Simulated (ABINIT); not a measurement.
# GaP (scaled on purpose to 0.92 of the tabulated volume): shift of the fundamental gap against temperature, fitted and tested on a withheld row

System: GaP (scaled on purpose to 0.92 of the tabulated volume), 1 Ga and 1 P in the cell, space group F-43m. Cell as run: a = 3.748, b = 3.748, c = 3.748 Å, angles 60.0, 60.0, 60.0°, 2 atoms.

Method: DFT LDA, scalar-relativistic, plane waves, PseudoDojo norm-conserving pseudopotentials (ABINIT 10.8.3). Settings shared by all rows: cutoff 40 Ha, 24×24×24 k-mesh, fixed occupations, 4×4×4 q-mesh, fine mesh 24×24×24, 19 bands, sternheimer 1, zcut 0.01 eV, froehlich correction on. Spin–orbit coupling is left out, which can shift and split bands of the heavier elements.

Non-adiabatic Allen-Heine-Cardona theory, fixed cell.

Results; the value marked ? is withheld:

```tsv
temperature (K)	shift of the fundamental gap (meV)
0	-48
100	-62
200	-84
300	-110
400	?
500	-169
600	-199
700	-229
800	-261
```

**Question.** Choose a law, fit it, and give the withheld shift of the fundamental gap (temperature = 400 K).

**Law.** In a one-oscillator model the gap shift follows the Bose–Einstein number n = 1/(exp(Θ/T) − 1). A scan over Θ on the fitted rows gives the least misfit at Θ = 210 K, and the rest is a straight line in n. In symbols, ΔE = c0 + c1 n, with shift of the fundamental gap in meV.

**Fit.** Least squares on 8 rows: the means are 1.51951 for n and -145.25 for the value; the sums about the means are Sxx = 11.4438 and Sxy = -719.396. So c1 = Sxy/Sxx = -62.863 and c0 = -145.25 − c1 × 1.51951 = -49.729.

```tsv
temperature (K)	n	computed	fit	computed − fit
0	0	-48	-49.7	1.7
100	0.13954	-62	-58.5	-3.5
200	0.53831	-84	-83.6	-0.4
300	0.98643	-110	-111.7	1.7
500	1.9158	-169	-170.2	1.2
600	2.3863	-199	-199.7	0.7
700	2.8583	-229	-229.4	0.4
800	3.3314	-261	-259.2	-1.8
```

An adiabatic single oscillator would have c0 = c1/2 = -31.4 meV; the fit has c0 = -49.7 meV. The two need not agree: several modes take part, and in a polar crystal a non-adiabatic part adds to the shift at all temperatures.

**Prediction.** At temperature = 400 K, n = 1.4483, so the law predicts -140.8 meV. The computed value is -139 meV, 1.8 above the prediction (1.3 % of it). The row lies between fitted rows, so this is an interpolation. The miss is about equal to the rms residual of the fit, 1.7.

Measured cost of this study's runs, whether or not they are used above (ABINIT, LDA, GaP, 2 atoms, cutoff 40 Ha, q-mesh 4×4×4), all on 4 MPI ranks of Intel Xeon 6975P-C (Granite Rapids), shared host:

| run | k-mesh | dense mesh | wall time |
| --- | --- | --- | --- |
| phonons and first-order potentials by linear response | 8×8×8 | – | 54 min |
| electron-phonon self-energy | 24×24×24 | 24×24×24 | 3.7 min |

Each time is that of one step. Some steps read the files of earlier runs, which need not all be listed here.

[Launcher and loader lines and one remark on files are left out of these logs.]

[Logs are printed without paths, hosts, clocks, repeated set-up lines and the standing remarks that a program may print on its own settings, such as how far it seeks lower states.]

[Hosts, paths, dates, database ids (printed as entryN), source tags and the programs' standing remarks are cut or masked in the printed files.]
